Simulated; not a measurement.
# Lattice dynamics of KI (Pm-3m)

Task: relax KI (Pm-3m), then find its harmonic phonons.

Method: DFT LDA, scalar-relativistic, plane waves, PAW; PAW set soft_1.

Most raw output is cut from this account.

### Step 1. Set-up

The structure is cubic, space group Pm-3m (No. 221). Conventional cell: a = 4.291 Å, b = 4.291 Å, c = 4.291 Å, α = 90.00°, β = 90.00°, γ = 90.00°. K has 8 I at 3.72 Å nearest. I has 8 K at 3.72 Å nearest. Farther neighbours and most contacts between anions are not listed.

### Step 2. Bringing the structure to rest

The cell and atoms are relaxed, since residual forces and stress would shift the frequencies.

The input, input.yaml:

```yaml
crystal:
  lattice:
    - [4.29119666, 0.0, 0.0]
    - [0.0, 4.29119666, 0.0]
    - [0.0, 0.0, 4.29119666]
  atoms:
    - { symbol: K, position: [0.0, 0.0, 0.0] }
    - { symbol: I, position: [0.5, 0.5, 0.5] }
kpoints:
  mp_grid: { grid: [6, 6, 6] }
hamiltonian:
  xc: lda
  pseudopotentials: { kind: paw, paw: { folder: soft_1 }, xc_functional: pbe }
scf:
  occupations: { method: gaussian, width: 0.02 }
output:
  forces: true
  stress: true
  eigenvalues: true
  write_density: true
  write_potential: true
  elf: true
  volumetric_format: npy
relax:
  adjacent_minimum: "off"
  f_tol: 0.005
  max_steps: 80
  cell: { stress_tol: 0.05 }
```

Command:

```console
dft run input.yaml --threads 4 --pin off --max-ram 10240MiB --backend cpu --events-out ev --progress --plain --runs-dir out
```

Elapsed: 2.1 s, on 4 threads of Intel Xeon Platinum 8488C (Sapphire Rapids), shared host; peak memory 0.39 GiB.

The steps of the relaxation:

```tsv
step	energy less that of the first step (eV)	largest force component (eV/Å)	pressure (GPa)	volume (Å³)
1	0.0000	0.0000	-1.71	79.02
2	-0.0326	0.0000	-1.19	75.49
3	-0.0531	0.0000	0.46	68.42
4	-0.0552	0.0000	0.00	70.00
5*	-0.0543	0.0000	0.00	70.00
```

Relaxation steps marked * repeat the geometry before them on a plane-wave basis chosen anew for their cell, so energy and pressure can jump there.

The run keeps the 48 symmetry operations that it works with, so distortions that break them were not tested.

```tsv
conventional cell, symmetrised	before	after	change
a (Å)	4.291	4.121	-4.0 %
b (Å)	4.291	4.121	-4.0 %
c (Å)	4.291	4.121	-4.0 %
volume (Å³/atom)	39.51	35.00	-11.4 %
```

Final coordinates:

```xyz
2
Lattice="4.1213 0.0000 0.0000 0.0000 4.1213 0.0000 0.0000 0.0000 4.1213" Properties=species:S:1:pos:R:3 pbc="T T T"
K     0.0000    0.0000    0.0000
I     2.0606    2.0606    2.0606
```

Numbers from this step:

```
pressure           : -0.002310 GPa
gap on the k-mesh  : 3.322 eV
volume per atom    : 35.00 Å³
direct gap on mesh : 3.532 eV
```

Electrostatic potential energy in the ac plane at fractional y = 0.000, with atoms of K within 0.2 Å of it. With pseudopotentials it is smooth inside the atoms' cores, unlike the true potential.

Ten even steps from '_' (-39 eV) to '@' (10 eV), each cell a mean:
```
____--##%%@@@@@@@@@@%%**..__
..::++%%@@@@@@@@@@@@%%##==..
++**%%%%@@@@@@@@@@@@@@%%##**
%%%%@@@@@@@@@@@@@@@@@@@@%%%%
@@@@@@@@@@@@@@@@@@@@@@@@@@@@
@@@@@@@@@@@@@@@@@@@@@@@@@@@@
@@@@@@@@@@@@@@@@@@@@@@@@@@@@
@@@@@@@@@@@@@@@@@@@@@@@@@@@@
@@@@@@@@@@@@@@@@@@@@@@@@@@@@
%%@@@@@@@@@@@@@@@@@@@@@@@@%%
**##%%@@@@@@@@@@@@@@@@%%%%##
::--**%%@@@@@@@@@@@@@@%%++--
____--##@@@@@@@@@@@@%%**::__
____::**%%@@@@@@@@@@%%++..__
```
Columns run along a (4.1 Å; values clipped at the 3rd and 97th percentile), rows up along c (4.1 Å). Atoms in or near the plane, at fractional coordinates: K at (0.00, 0.00).

ELF in the ac plane at fractional y = 0.000, with atoms of K within 0.2 Å of it. It is the smooth field of the valence electrons, not physical close to the nuclei.

Ten even steps from '0' (0.01) to '9' (0.87), each cell a mean:
```
89983000005999
99961000003799
98620000000379
65200000000035
00000000000000
00000000000000
00000000000000
00000000000000
00000000000000
32000000000013
88510000000268
99850000002699
89982000005899
68983000006998
```
Columns run along a (4.1 Å), rows up along c (4.1 Å). Atoms in or near the plane, at fractional coordinates: K at (0.00, 0.00).

Valence density in the ac plane at fractional y = 0.000, with atoms of K within 0.2 Å of it. It is the smooth field of the valence electrons, not physical close to the nuclei.

Ten even steps from '_' (0.0 e/Å³) to '@' (4.3 e/Å³), each cell a mean:
```
@@%%==..______________..++%%
**++::________________..--++
::..____________________....
____________________________
____________________________
____________________________
____________________________
____________________________
____________________________
____________________________
....______________________..
==--..__________________::==
@@##--..______________..++%%
@@@@==..______________::**@@
```
Columns run along a (4.1 Å), rows up along c (4.1 Å). Atoms in or near the plane, at fractional coordinates: K at (0.00, 0.00).

In this step the volume went from 39.51 to 35.00 Å³/atom.

### Step 3. Relaxation

The relaxation is repeated from its end on the same settings, as a check that it has come to rest.

input.yaml: that of step 2 with these lines changed.

```diff
@@ -2,5 +2,5 @@
   lattice:
-    - [4.29119666, 0.0, 0.0]
-    - [0.0, 4.29119666, 0.0]
-    - [0.0, 0.0, 4.29119666]
+    - [4.1212982308, 0.0, 0.0]
+    - [0.0, 4.1212982308, 0.0]
+    - [0.0, 0.0, 4.1212982308]
   atoms:
```

It took 0.91 s on 4 threads; peak memory 0.39 GiB; 2.7 s of CPU time.

Little changed from the start: no atom moved by 0.005 Å and no cell edge by 0.1 %.

This step gave:

```yaml
pressure: -0.002313 GPa
```

In this step the volume went from 35.00 to 35.00 Å³/atom.

### Step 4. Relaxing to small forces for the phonons

Phonons need a cell at rest on their own settings, so the relaxation is repeated with tight tolerances on forces and stress on the k mesh and occupations of the first response run.

input.yaml, the sections that differ from step 3:

```yaml
kpoints:
  mp_grid: { grid: [8, 8, 8] }
scf:
  occupations: { method: fixed }
relax:
  adjacent_minimum: "off"
  f_tol: 0.001
  max_steps: 60
  cell: { stress_tol: 0.01 }
# crystal, hamiltonian, output: as in step 3
```

It took 1.2 s on 4 threads; peak memory 0.4 GiB.

Little changed from the start: no atom moved by 0.005 Å and no cell edge by 0.1 %.

This step gave:

- pressure: -0.009898 GPa
- direct gap on mesh: 3.533 eV

Valence density in the ac plane at fractional y = 0.000, with atoms of K within 0.2 Å of it. It is the smooth field of the valence electrons, not physical close to the nuclei.

Values in e/Å³, 14 rows by 14 columns, each cell a mean:
```
4.1 3.6 1.7 0.6 0.1 0.0 0.0 0.0 0.0 0.0 0.2 0.8 2.5 3.8
2.9 2.3 1.0 0.4 0.1 0.0 0.0 0.0 0.0 0.0 0.1 0.5 1.5 2.5
0.9 0.7 0.3 0.1 0.0 0.0 0.0 0.0 0.0 0.0 0.1 0.2 0.5 0.8
0.3 0.2 0.1 0.1 0.0 0.0 0.0 0.0 0.0 0.0 0.0 0.1 0.1 0.2
0.1 0.0 0.0 0.0 0.0 0.0 0.0 0.0 0.0 0.0 0.0 0.0 0.0 0.0
0.0 0.0 0.0 0.0 0.0 0.0 0.1 0.1 0.1 0.0 0.0 0.0 0.0 0.0
0.0 0.0 0.0 0.0 0.0 0.0 0.1 0.1 0.1 0.0 0.0 0.0 0.0 0.0
0.0 0.0 0.0 0.0 0.0 0.0 0.1 0.1 0.1 0.0 0.0 0.0 0.0 0.0
0.0 0.0 0.0 0.0 0.0 0.0 0.0 0.0 0.0 0.0 0.0 0.0 0.0 0.0
0.1 0.1 0.1 0.0 0.0 0.0 0.0 0.0 0.0 0.0 0.0 0.0 0.1 0.1
0.7 0.5 0.2 0.1 0.0 0.0 0.0 0.0 0.0 0.0 0.1 0.1 0.4 0.6
2.0 1.6 0.7 0.2 0.1 0.0 0.0 0.0 0.0 0.0 0.1 0.3 1.0 1.7
3.9 3.3 1.6 0.5 0.1 0.0 0.0 0.0 0.0 0.0 0.2 0.7 2.3 3.6
4.3 3.9 2.0 0.7 0.1 0.0 0.0 0.0 0.0 0.1 0.3 0.9 2.9 4.1
```
Columns run along a (4.1 Å), rows up along c (4.1 Å). Atoms in or near the plane, at fractional coordinates: K at (0.00, 0.00).

ELF in the ac plane at fractional y = 0.000, with atoms of K within 0.2 Å of it. It is the smooth field of the valence electrons, not physical close to the nuclei.

Ten even steps from '_' (0.01) to '@' (0.87), each cell a mean:
```
%%@@@@%%--__________++@@@@@@
@@@@@@**..__________--##@@@@
@@%%**::______________--##@@
**++::__________________--++
____________________________
____________________________
____________________________
____________________________
____________________________
--::____________________..--
%%%%++..______________::**%%
@@@@%%++____________::**@@@@
%%@@@@%%::__________++%%@@@@
**%%@@%%--__________**@@@@%%
```
Columns run along a (4.1 Å), rows up along c (4.1 Å). Atoms in or near the plane, at fractional coordinates: K at (0.00, 0.00).

Electrostatic potential energy in the ac plane at fractional y = 0.000, with atoms of K within 0.2 Å of it. With pseudopotentials it is smooth inside the atoms' cores, unlike the true potential.

Ten even steps from '_' (-39 eV) to '@' (10 eV), each cell a mean:
```
____--##%%@@@@@@@@@@%%**..__
..::++%%@@@@@@@@@@@@%%##==..
++**%%%%@@@@@@@@@@@@@@%%##**
%%%%@@@@@@@@@@@@@@@@@@@@%%%%
@@@@@@@@@@@@@@@@@@@@@@@@@@@@
@@@@@@@@@@@@@@@@@@@@@@@@@@@@
@@@@@@@@@@@@@@@@@@@@@@@@@@@@
@@@@@@@@@@@@@@@@@@@@@@@@@@@@
@@@@@@@@@@@@@@@@@@@@@@@@@@@@
%%@@@@@@@@@@@@@@@@@@@@@@@@%%
**##%%@@@@@@@@@@@@@@@@%%%%##
::--**%%@@@@@@@@@@@@@@%%++--
____--##@@@@@@@@@@@@%%**::__
____::**%%@@@@@@@@@@%%++..__
```
Columns run along a (4.1 Å; values clipped at the 3rd and 97th percentile), rows up along c (4.1 Å). Atoms in or near the plane, at fractional coordinates: K at (0.00, 0.00).

The forces vanish by symmetry and the pressure is -0.010 GPa, within the tolerances set. The cell now holds 35.00 Å³/atom.

### Step 5. Modes at Γ

The zone centre comes first: it holds the modes that light can see, as far as symmetry allows. The response to a homogeneous field gives the Born charges and the dielectric tensor.

input.yaml, the sections that differ from step 4:

```yaml
output:
  eigenvalues: true
phonons:
  method: dfpt
  dielectric: true
  rigid_motions: translations
# crystal, kpoints, hamiltonian, scf: as in step 4
# relax: removed
```

Elapsed: 10 s, on 4 threads; peak memory 0.66 GiB.

This step gave:

```yaml
sum_rule_residual_before_enforcement: 1.81e-5 eV/Å²
miss_of_the_charge_sum_rule: 6.61e-4 e
estimated_error_of_the_dielectric_tensor: 0.008984
estimated_error_of_the_born_charges: 0.01784 e
point_group: m-3m
highest_optical_mode_at_the_zone_centre_no_lo_to_term: 88.12 cm⁻¹
lowest_optical_zone_centre_mode: 88.12 cm⁻¹
mean_high_frequency_dielectric_constant: 3.575
largest_born_charge_third_of_the_trace: 1.223 e
mean_static_dielectric_constant: 8.107
top_of_the_zone_centre_spectrum_with_the_field: 132.7 cm⁻¹
```

Without the LO-TO term. Patterns of degenerate modes are one choice out of their space. The modes at Γ (shares of kinetic energy by element, %):

```tsv
mode	frequency (cm⁻¹)	symmetry	K %	I %
1	0.0	acoustic	24	76
2	0.0	acoustic	24	76
3	0.0	acoustic	24	76
4	88.1	T1u	76	24
5	88.1	T1u	76	24
6	88.1	T1u	76	24
```

Displacements in mode 6 (88.1 cm⁻¹), the largest set to 1:
```
K1   0.00  1.00  0.00
I2   0.00 -0.31  0.00
```

Optical modes at the zone centre, without and with the macroscopic field of the longitudinal modes; each column is sorted by frequency, so a row need not hold one and the same mode. Modes with and without the field, by row:

```tsv
rank among optical modes	no field (cm⁻¹)	q along (1, 0, 0) (cm⁻¹)
1	88.1	88.1
2	88.1	88.1
3	88.1	132.7
```

Born charge (rows field, columns displacement) (e), principal values of the symmetric part by kind of site:

```tsv
atom	atoms with these values	low	middle	high	mean
K1	1	1.22	1.22	1.22	1.22
I2	1	-1.22	-1.22	-1.22	-1.22
```

In full for I2:

```
-1.22  0.00  0.00
 0.00 -1.22  0.00
 0.00  0.00 -1.22
```

High-frequency dielectric tensor:

```
3.57 0.00 0.00
0.00 3.57 0.00
0.00 0.00 3.57
```

Static dielectric tensor (ions relaxed, fixed cell):

```
8.11 0.00 0.00
0.00 8.11 0.00
0.00 0.00 8.11
```

Transverse modes. Lines of the infrared spectrum (strongest = 100):

```tsv
position (cm⁻¹)	label	relative intensity
88	T1u	100
```

Before it was imposed, the acoustic sum rule was missed by 1.8e-5 eV/Å² and the charge sum rule by 6.6e-4 e. Small misses are needed for a sound result but don't prove that mesh and cutoff are converged. The lowest optical mode is real, 88.1 cm⁻¹.

### Step 6. The dispersion

Stability and thermal properties need the whole zone. Linear response on a 4×4×4 q mesh gives force constants as far as a supercell of that size would, and the tensors from the zone-centre run are typed in so that the long-range dipole term is interpolated apart.

input.yaml, the sections that differ from step 5:

```yaml
phonons:
  method: dfpt
  qmesh: [4, 4, 4]
  temperatures: { t_max: 1000, t_step: 50 }
  qpath:
    path:
      - [[0.0, 0.0, 0.0], [0.0, 0.5, 0.0], [0.5, 0.5, 0.0], [0.0, 0.0, 0.0], [0.5, 0.5, 0.5], [0.0, 0.5, 0.0]]
      - [[0.5, 0.5, 0.5], [0.5, 0.5, 0.0]]
    npoints: 10
  non_analytic_term:
    high_frequency_dielectric_tensor: [[3.5745, 0.0, 0.0], [0.0, 3.5745, 0.0], [0.0, 0.0, 3.5745]]
    born_effective_charges:
      - { species: K, tensor: [[1.2233, 0.0, 0.0], [0.0, 1.2233, 0.0], [0.0, 0.0, 1.2233]] }
      - { species: I, tensor: [[-1.2233, 0.0, 0.0], [0.0, -1.2233, 0.0], [0.0, 0.0, -1.2233]] }
    source: "zone-centre run at this cell"
# crystal, kpoints, hamiltonian, scf, output: as in step 5
```

Run time: 92 s. Hardware: 4 threads; peak memory 1.1 GiB; 5.8 min of CPU time.

Numbers from this step:

| Item | Value |
| --- | --- |
| sum-rule residual before enforcement | 1.72e-5 eV/Å² |
| lowest frequency on the path | 0 cm⁻¹ |
| highest frequency on the path or at a solved wavevector | 137.5 cm⁻¹ |
| mean frequency | 75.7 cm⁻¹ |
| Debye temperature (second moment) | 149 K |
| logarithmic mean frequency | 70.4 cm⁻¹ |
| lowest mode on the q mesh (acoustic modes at Γ apart) | 24.08 cm⁻¹ |
| zero-point energy per atom | 14.08 meV |
| heat capacity at 300 K | 24.64 J/(mol atoms K) |
| vibrational entropy at 300 K | 52.19 J/(mol atoms K) |

Frequencies (cm⁻¹) solved at each irreducible wavevector; negative means imaginary. Frequencies by wavevector, by row:

```tsv
q in reciprocal lattice units	star	mode 1	mode 2	mode 3	mode 4	mode 5	mode 6
0 0 0	1	0	0	0	88.1	88.1	88.1
0 0 0.25	6	24.1	24.1	58.9	81.9	81.9	135.4
0 0 -0.5	3	37.9	37.9	73.1	73.1	81.9	137.5
0 0.25 0.25	12	28.6	50.3	66.7	77.2	98.8	113.9
0 0.25 -0.5	12	33.6	61	70.4	71.4	95.8	117.8
0 -0.5 -0.5	3	28.1	65.7	65.7	69.7	108.4	108.4
0.25 0.25 0.25	8	54.5	54.5	66.9	94.2	94.2	101.4
0.25 0.25 -0.5	12	58.9	59.5	68.7	88.5	94.4	109.4
0.25 -0.5 -0.5	6	57.5	68.7	68.7	88	105.4	105.4
-0.5 -0.5 -0.5	1	71.6	71.6	71.6	102.4	102.4	102.4
```

Interpolated from a 4×4×4 q mesh, with the LO-TO term (at Γ the limit along the path; where Γ stands inside the path, tables give the limit on arrival). Phonon branches along the path, in cm⁻¹:

```tsv
point	branch 1	branch 2	branch 3	branch 4	branch 5	branch 6
Γ	0	0	0	88	88	133
halfway	24	24	59	82	82	135
X	38	38	73	73	82	138
halfway	34	61	70	71	96	118
M	28	66	66	70	108	108
halfway	29	50	67	77	99	114
Γ	0	0	0	88	88	133
halfway	54	54	67	94	94	101
R	72	72	72	102	102	102
halfway	59	60	69	88	94	109
X	38	38	73	73	82	138
jump to R	72	72	72	102	102	102
halfway	58	69	69	88	105	105
M	28	66	66	70	108	108
```

Tetrahedra on a 16×16×16 mesh, mean over bins of 2 cm-1. Interpolated from a 4×4×4 q mesh. The phonon density of states by wavenumber; read off at these points:

```tsv
wavenumber (cm⁻¹)	phonon density of states (1/cm⁻¹/cell)
1.0	1.0e-5
5.0	2.6e-4
9.0	0.00102
13.0	0.00228
15.0	0.00341
19.0	0.00653
23.0	0.0101
27.0	0.0158
31.0	0.0405
35.0	0.0556
37.0	0.0568
41.0	0.0447
45.0	0.0426
49.0	0.0417
53.0	0.0456
57.0	0.0476
59.0	0.0551
63.0	0.0646
67.0	0.0897
69.0	0.225
71.0	0.162
75.0	0.0610
79.0	0.0568
81.0	0.0598
85.0	0.0661
89.0	0.0630
93.0	0.0617
97.0	0.0583
101.0	0.0642
103.0	0.0817
107.0	0.0795
111.0	0.0358
115.0	0.0262
119.0	0.0227
123.0	0.0206
125.0	0.0200
129.0	0.0194
133.0	0.0146
137.0	0.00184
```

The partial phonon density of states has structure finer than the step of the table below, so its rows give means over 5 cm⁻¹, whole bins alone (the curve runs from -10 to 152 cm⁻¹). Peaks (cm⁻¹: height): I 35.7: 0.0540, 46.9: 0.0501, 57.1: 0.0589, 69.3: 0.131; K 87.6: 0.0571, 104.8: 0.0724.

Phonopy on the run's constants, 13x13x13 mesh, Gaussian sigma 2.0 cm-1. Interpolated from a 4×4×4 q mesh. The partial phonon density of states by wavenumber; means over each step; values in 1/cm⁻¹/cell:

```tsv
wavenumber (cm⁻¹)	I	K
-5	2.3e-5	6.4e-6
0	1.7e-4	5.1e-5
5	4.7e-4	1.4e-4
10	0.00120	3.5e-4
15	0.00269	7.3e-4
20	0.00602	0.00154
25	0.0131	0.00274
30	0.0294	0.00336
35	0.0499	0.00364
40	0.0402	0.00373
45	0.0439	0.00377
50	0.0333	0.00301
55	0.0467	0.00447
60	0.0493	0.00502
65	0.0811	0.0110
70	0.109	0.0394
75	0.0254	0.0515
80	0.00944	0.0511
85	0.0124	0.0499
90	0.0114	0.0493
95	0.0101	0.0517
100	0.00782	0.0575
105	0.00695	0.0696
110	0.00339	0.0455
115	0.00133	0.0263
120	0.00123	0.0192
125	0.00159	0.0191
130	0.00172	0.0156
135	7.7e-4	0.00966
140	5.2e-5	0.00113
145	0	6.5e-6
```

(Continued in part 2 of 2.)

[Logs are printed without paths, hosts, clocks, repeated set-up lines and the standing remarks that a program may print on its own settings, such as how far it seeks lower states.]

[Hosts, paths, dates, database ids (printed as entryN), source tags and the programs' standing remarks are cut or masked in the printed files.]
